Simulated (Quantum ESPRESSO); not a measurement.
# Monolayer T-CdI2, strain +3 %: surface electronic structure

Aim: the bands that angle-resolved photoemission would see on monolayer T-CdI2, strain +3 %, and the vacuum level. Spin–orbit coupling is left out of the bands unless a step names it.

Calculated with Quantum ESPRESSO 7.5; DFT, PBEsol, plane waves, ultrasoft GBRV pseudopotentials, scalar-relativistic.

## (1) Set-up

The cell holds 3 atoms: 2 I and 1 Cd. Cell: a = 4.371 Å, b = 4.371 Å, c = 18.419 Å, α = 90.0°, β = 90.0°, γ = 120.0°. It derives from CdI2. How the cell was made: sheets cut from a layered crystal; 1 sheet; biaxial strain (%): 3. Regions: L1, 1 atom (1 I); L2, 1 atom (1 Cd); L3, 1 atom (1 I). Vacuum lies along c.

## (2) Self-consistent run

The self-consistent run comes first.

File scf.in:

```
&control
  calculation = 'scf'
  prefix = 'pes'
  outdir = './tmp'
  pseudo_dir = './pp'
  tprnfor = .true.
/
&system
  ibrav = 0
  nat = 3
  ntyp = 2
  ecutwfc = 40.0
  ecutrho = 200.0
  occupations = 'smearing'
  nbnd = 21
  smearing = 'fd'
  degauss = 0.00147
/
&electrons
  conv_thr = 1.8e-08
  mixing_beta = 0.3
  electron_maxstep = 120
  mixing_mode = 'local-TF'
/
ATOMIC_SPECIES
I 126.9045 i_pbesol_v1.uspp.F.UPF
Cd 112.4140 cd_pbesol_v1.uspp.F.UPF
CELL_PARAMETERS angstrom
 4.371320190 0.000000000 0.000000000
 -2.185660090 3.785672570 0.000000000
 0.000000000 0.000000000 18.418527020
ATOMIC_POSITIONS crystal
I 0.333333330 0.666666670 0.588472060
Cd 0.000000000 0.000000000 0.500000000
I 0.666666670 0.333333330 0.411527940
K_POINTS automatic
6 6 1 0 0 0
```

Started as:

```bash
OMP_NUM_THREADS=1 mpirun -n 8 pw.x -nk 4 -in scf.in > scf.out
```

The log of the run:

```text
Program PWSCF v.7.5 starts

     This program is part of the open-source Quantum ESPRESSO suite
     for quantum simulation of materials; please cite
         "P. Giannozzi et al., J. Phys.:Condens. Matter 21 395502 (2009);
         "P. Giannozzi et al., J. Phys.:Condens. Matter 29 465901 (2017);
         "P. Giannozzi et al., J. Chem. Phys. 152 154105 (2020);
          URL
     in publications or presentations arising from this work. More details at

     Parallel version (MPI & OpenMP), running on       8 processor cores
     Number of MPI processes:                 8
     Threads/MPI process:                     1

     MPI processes distributed on     1 nodes
     129309 MiB available memory on the printing compute node when the environment starts

     Current dimensions of program PWSCF are:
     Max number of different atomic species (ntypx) = 10
     Max number of k-points (npk) =  40000
     Max angular momentum in pseudopotentials (lmaxx) =  4
     Message from routine setup:
     using ibrav=0 with symmetry is DISCOURAGED, use correct ibrav instead

     K-points division:     npool     =       4
     R & G space division:  proc/nbgrp/npool/nimage =       2
     Subspace diagonalization in iterative solution of the eigenvalue problem:
     a serial algorithm will be used

     Parallelization info
     --------------------
     sticks:   dense  smooth     PW     G-vecs:    dense   smooth      PW
     Min         477     372    105                49154    35152    5495
     Max         478     373    106                49157    35177    5506
     Sum         955     745    211                98311    70329   11001

     Using Slab Decomposition

     bravais-lattice index     =            0
     lattice parameter (alat)  =       8.2606  a.u.
     unit-cell volume          =    2056.8715 (a.u.)^3
     number of atoms/cell      =            3
     number of atomic types    =            2
     number of electrons       =        26.00
     number of Kohn-Sham states=           21
     kinetic-energy cutoff     =      40.0000  Ry
     charge density cutoff     =     200.0000  Ry
     scf convergence threshold =      1.8E-08
     mixing beta               =       0.3000
     number of iterations used =            8  local-TF  mixing
     Exchange-correlation= SLA  PW   PSX  PSC
                           (   1   4  10   8   0   0   0)

     celldm(1)=   8.260598  celldm(2)=   0.000000  celldm(3)=   0.000000
     celldm(4)=   0.000000  celldm(5)=   0.000000  celldm(6)=   0.000000

     crystal axes: (cart. coord. in units of alat)
               a(1) = (   1.000000   0.000000   0.000000 )
               a(2) = (  -0.500000   0.866025   0.000000 )
               a(3) = (   0.000000   0.000000   4.213493 )

     reciprocal axes: (cart. coord. in units 2 pi/alat)
               b(1) = (  1.000000  0.577351 -0.000000 )
               b(2) = (  0.000000  1.154701  0.000000 )
               b(3) = (  0.000000 -0.000000  0.237333 )

     PseudoPot. # 1 for I  read from file:
     ./pp/i_pbesol_v1.uspp.F.UPF
     Pseudo is Ultrasoft + core correction, Zval =  7.0
     Generated by new atomic code, or converted to UPF format
     Using radial grid of  893 points,  6 beta functions with:
                l(1) =   0
                l(2) =   0
                l(3) =   1
                l(4) =   1
                l(5) =   2
                l(6) =   2
     Q(r) pseudized with  8 coefficients,  rinner =    1.500   1.500   1.500
                                                       1.500   1.500

     PseudoPot. # 2 for Cd read from file:
     ./pp/cd_pbesol_v1.uspp.F.UPF
     Pseudo is Ultrasoft + core correction, Zval = 12.0
     Generated by new atomic code, or converted to UPF format
     Using radial grid of  889 points,  6 beta functions with:
                l(1) =   0
                l(2) =   0
                l(3) =   1
                l(4) =   1
                l(5) =   2
                l(6) =   2
     Q(r) pseudized with  6 coefficients,  rinner =    1.000   1.000   1.000
                                                       1.000   1.000

     atomic species   valence    mass     pseudopotential
     I                 7.00   126.90450     I ( 1.00)
     Cd               12.00   112.41400     Cd( 1.00)

     12 Sym. Ops., with inversion, found

   Cartesian axes

     site n.     atom                  positions (alat units)
         1        I      tau(   1) = (  -0.0000000   0.5773500   2.4795229  )
         2        Cd     tau(   2) = (   0.0000000   0.0000000   2.1067465  )
         3        I      tau(   3) = (   0.5000000   0.2886750   1.7339701  )

     number of k points=     7  Fermi-Dirac smearing, width (Ry)=  0.0015
                       cart. coord. in units 2pi/alat
        k(    1) = (   0.0000000   0.0000000   0.0000000), wk =   0.0555556
        k(    2) = (   0.0000000   0.1924502   0.0000000), wk =   0.3333333
        k(    3) = (   0.0000000   0.3849004   0.0000000), wk =   0.3333333
        k(    4) = (   0.0000000  -0.5773505   0.0000000), wk =   0.1666667
        k(    5) = (   0.1666667   0.2886753   0.0000000), wk =   0.3333333
        k(    6) = (   0.1666667   0.4811254   0.0000000), wk =   0.6666667
        k(    7) = (   0.3333333   0.5773505   0.0000000), wk =   0.1111111

     Dense  grid:    98311 G-vectors     FFT dimensions: (  40,  40, 160)

     Smooth grid:    70329 G-vectors     FFT dimensions: (  36,  36, 144)

     Estimated max dynamical RAM per process >      76.75 MB

     Estimated total dynamical RAM >     541.97 MB

     Check: negative core charge=   -0.000002

     Initial potential from superposition of free atoms

     starting charge      25.4998, renormalised to      26.0000

     negative rho (up, down):  2.147E-02 0.000E+00
     Starting wfcs are   17 randomized atomic wfcs +    4 random wfcs

     total cpu time spent up to now is        1.4 secs

     per-process dynamical memory:    43.1 Mb

     Self-consistent Calculation

     iteration #  1     ecut=    40.00 Ry     beta= 0.30
     Davidson diagonalization with overlap
     ethr =  1.00E-02,  avg # of iterations =  8.9

     Threshold (ethr) on eigenvalues was too large:
     Diagonalizing with lowered threshold

     Davidson diagonalization with overlap
     ethr =  1.01E-04,  avg # of iterations =  7.0

     negative rho (up, down):  2.092E-02 0.000E+00

     total cpu time spent up to now is        2.5 secs

     total energy              =    -244.86404716 Ry
     estimated scf accuracy    <       0.02848808 Ry

     iteration #  2     ecut=    40.00 Ry     beta= 0.30
     Davidson diagonalization with overlap
     ethr =  1.10E-04,  avg # of iterations =  1.0

     negative rho (up, down):  2.017E-02 0.000E+00

     total cpu time spent up to now is        3.2 secs

     total energy              =    -244.85615974 Ry
     estimated scf accuracy    <       0.01800407 Ry

     iteration #  3     ecut=    40.00 Ry     beta= 0.30
     Davidson diagonalization with overlap
     ethr =  6.92E-05,  avg # of iterations =  2.0

     negative rho (up, down):  2.067E-02 0.000E+00

     total cpu time spent up to now is        3.8 secs

     total energy              =    -244.85909392 Ry
     estimated scf accuracy    <       0.00047952 Ry

     iteration #  4     ecut=    40.00 Ry     beta= 0.30
     Davidson diagonalization with overlap
     ethr =  1.84E-06,  avg # of iterations =  6.4

     negative rho (up, down):  2.130E-02 0.000E+00

     total cpu time spent up to now is        4.6 secs

     total energy              =    -244.85909520 Ry
     estimated scf accuracy    <       0.00017109 Ry

     iteration #  5     ecut=    40.00 Ry     beta= 0.30
     Davidson diagonalization with overlap
     ethr =  6.58E-07,  avg # of iterations =  2.0

     negative rho (up, down):  2.123E-02 0.000E+00

     total cpu time spent up to now is        5.3 secs

     total energy              =    -244.85911541 Ry
     estimated scf accuracy    <       0.00002845 Ry

     iteration #  6     ecut=    40.00 Ry     beta= 0.30
     Davidson diagonalization with overlap
     ethr =  1.09E-07,  avg # of iterations =  2.4

     negative rho (up, down):  2.098E-02 0.000E+00

     total cpu time spent up to now is        6.0 secs

     total energy              =    -244.85911772 Ry
     estimated scf accuracy    <       0.00001555 Ry

     iteration #  7     ecut=    40.00 Ry     beta= 0.30
     Davidson diagonalization with overlap
     ethr =  5.98E-08,  avg # of iterations =  2.3

     negative rho (up, down):  2.100E-02 0.000E+00

     total cpu time spent up to now is        6.6 secs

     total energy              =    -244.85912067 Ry
     estimated scf accuracy    <       0.00000563 Ry

     iteration #  8     ecut=    40.00 Ry     beta= 0.30
     Davidson diagonalization with overlap
     ethr =  2.17E-08,  avg # of iterations =  2.3

     negative rho (up, down):  2.133E-02 0.000E+00

     total cpu time spent up to now is        7.3 secs

     total energy              =    -244.85911870 Ry
     estimated scf accuracy    <       0.00000487 Ry

     iteration #  9     ecut=    40.00 Ry     beta= 0.30
     Davidson diagonalization with overlap
     ethr =  1.87E-08,  avg # of iterations =  2.0

     negative rho (up, down):  2.125E-02 0.000E+00

     total cpu time spent up to now is        7.9 secs

     total energy              =    -244.85911939 Ry
     estimated scf accuracy    <       0.00000045 Ry

     iteration # 10     ecut=    40.00 Ry     beta= 0.30
     Davidson diagonalization with overlap
     ethr =  1.73E-09,  avg # of iterations =  4.3

     negative rho (up, down):  2.126E-02 0.000E+00

     total cpu time spent up to now is        8.6 secs

     total energy              =    -244.85911946 Ry
     estimated scf accuracy    <       0.00000022 Ry

     iteration # 11     ecut=    40.00 Ry     beta= 0.30
     Davidson diagonalization with overlap
     ethr =  8.51E-10,  avg # of iterations =  2.0

     negative rho (up, down):  2.125E-02 0.000E+00

     total cpu time spent up to now is        9.1 secs

     End of self-consistent calculation

          k = 0.0000 0.0000 0.0000 (  8801 PWs)   bands (ev):

   -14.7029 -14.1313 -10.2478 -10.2478 -10.1108 -10.0425 -10.0425  -5.8773
    -3.4019  -3.2338  -3.2338  -2.9511  -2.9511  -0.1512   1.4284   2.9485
     3.1653   3.1653   3.1895   4.0178   5.1433

          k = 0.0000 0.1925 0.0000 (  8797 PWs)   bands (ev):

   -14.5900 -14.1187 -10.2303 -10.1818 -10.0895 -10.0483 -10.0383  -5.9286
    -4.1308  -3.5918  -3.4974  -3.3053  -2.9036   0.3443   2.0811   2.8239
     3.3280   3.4661   3.5975   4.4990   4.7973

          k = 0.0000 0.3849 0.0000 (  8770 PWs)   bands (ev):

   -14.3355 -14.1021 -10.2100 -10.1146 -10.0394 -10.0123  -9.9818  -6.2929
    -5.1592  -4.0921  -4.0879  -3.1745  -2.9635   0.0067   2.3156   3.5049
     3.9874   4.0992   4.3468   4.6287   5.1023

          k = 0.0000-0.5774 0.0000 (  8798 PWs)   bands (ev):

   -14.1501 -14.1395 -10.2074 -10.1250 -10.0236  -9.9903  -9.8831  -6.5956
    -5.5689  -4.2972  -4.1391  -3.1439  -3.0078  -0.3281   2.2683   3.6491
     3.8259   4.1435   5.3588   5.3615   5.6229

          k = 0.1667 0.2887 0.0000 (  8792 PWs)   bands (ev):

   -14.4058 -14.1028 -10.2021 -10.1018 -10.0654 -10.0298 -10.0207  -6.1355
    -4.7319  -4.4949  -3.6144  -3.3360  -3.0770   0.4378   2.8758   3.0178
     3.5578   3.9730   4.2303   4.6401   4.8732

          k = 0.1667 0.4811 0.0000 (  8768 PWs)   bands (ev):

   -14.1893 -14.1019 -10.1653 -10.0977 -10.0313 -10.0031  -9.9374  -6.4916
    -5.3338  -4.7088  -4.1847  -3.3448  -3.0705   0.1895   3.0434   3.5428
     4.0084   4.2379   4.8136   5.3987   5.5894

          k = 0.3333 0.5774 0.0000 (  8784 PWs)   bands (ev):

   -14.1078 -14.1078 -10.0774 -10.0774 -10.0174 -10.0013 -10.0013  -6.5323
    -5.1066  -5.1066  -4.6751  -3.2502  -3.2502   0.4145   3.5926   3.5926
     4.7073   4.8028   5.3619   5.3619   5.4082

     the Fermi energy is    -1.9493 ev

!    total energy              =    -244.85911950 Ry
     estimated scf accuracy    <       0.00000001 Ry
     smearing contrib. (-TS)   =       0.00000000 Ry
     internal energy E=F+TS    =    -244.85911950 Ry

     The total energy is F=E-TS. E is the sum of the following terms:
     one-electron contribution =    -506.58829220 Ry
     hartree contribution      =     263.42956881 Ry
     xc contribution           =    -134.77762531 Ry
     ewald contribution        =     133.07722919 Ry

     convergence has been achieved in  11 iterations

     negative rho (up, down):  2.125E-02 0.000E+00

     Forces acting on atoms (cartesian axes, Ry/au):

     atom    1 type  1   force =     0.00000000   -0.00000000    0.00177681
     atom    2 type  2   force =     0.00000000    0.00000000    0.00000000
     atom    3 type  1   force =     0.00000000   -0.00000000   -0.00177681

     Total force =     0.002513     Total SCF correction =     0.000171

     XML data file, charge density, pseudopotentials, collected wavefunctions

     Called by init_run:

     Called by electrons:

     Called by c_bands:

     Called by *egterg:

     Called by h_psi:
                                        0.00s GPU  (     106 calls)

     General routines

     Parallel routines

=------------------------------------------------------------------------------=
   JOB DONE.
=------------------------------------------------------------------------------=
```

Elapsed: 10 s, on 8 MPI ranks of AMD EPYC 7B13 (Zen 3), shared host; 79 s of CPU time.

Numbers from this step:

- free energy: -3331.4780 eV
- Fermi energy: -1.949 eV
- gap on the k-mesh: 2.575 eV

## (3) Planar potential and vacuum level

pp.x writes the bare plus Hartree potential and average.x takes its planar mean, whose flat part in the vacuum is the vacuum level.

File pp.in:

```
&inputpp
  prefix = 'pes'
  outdir = './tmp'
  filplot = 'v.dat'
  plot_num = 11
/
```

File average.in:

```
1
v.dat
1.0
400
3
3.779
```

Started as:

```bash
OMP_NUM_THREADS=1 pp.x -in pp.in > pp.out
OMP_NUM_THREADS=1 average.x < average.in > average.out
```

The log of the run:

```text
[banner, memory and clock lines left out]
Program POST-PROC v.7.5 starts

          URL

     ./tmp/pes.save/

     IMPORTANT: XC functional enforced from input :
     Exchange-correlation= PBESOL
                           (   1   4  10   8   0   0   0)
     Any further DFT definition will be discarded
     Please, verify this is what you really want

     G-vector sticks info

     Check: negative core charge=   -0.000002

     negative rho (up, down):  2.125E-02 0.000E+00

     Calling punch_plot, plot_num =  11
     Writing data to file  v.dat
     Message from routine chdens:
     namelist plot not found or invalid, exiting
```

Run time: 3.9 s. Hardware: 1 MPI rank.

This step gave:

```yaml
ionisation_potential_upper_face: 6.523 eV
upper_vacuum_level_less_the_lowest_empty_level_kohn_sham_affinity: 3.948 eV
ionisation_potential_lower_face: 6.523 eV
```

From the valence-band maximum. Table of planar mean, electrostatic potential by z:

```
z (Å)  planar mean, electrostatic potential (eV)
    0                                       6.52
    1                                       6.52
    2                                       6.52
    3                                       6.52
    4                                       6.52
    5                                       6.50
    6                                       6.07
    7                                      -2.09
    8                                      -6.07
    9                                      -2.97
   10                                      -1.72
   11                                      -8.32
   12                                       4.95
   13                                       6.44
   14                                       6.52
   15                                       6.52
   16                                       6.52
   17                                       6.52
   18                                       6.52
```

(Continued in part 2 of 2.)

[Logs are printed without paths, hosts, clocks, repeated set-up lines and the standing remarks that a program may print on its own settings, such as how far it seeks lower states.]

[Hosts, paths, dates, database ids (printed as entryN), source tags and the programs' standing remarks are cut or masked in the printed files.]

[Maps of the electrostatic potential energy from the unnamed code leave out the sawtooth potential of an applied field or a dipole correction, so their vacuum need not be flat; work functions include it.]
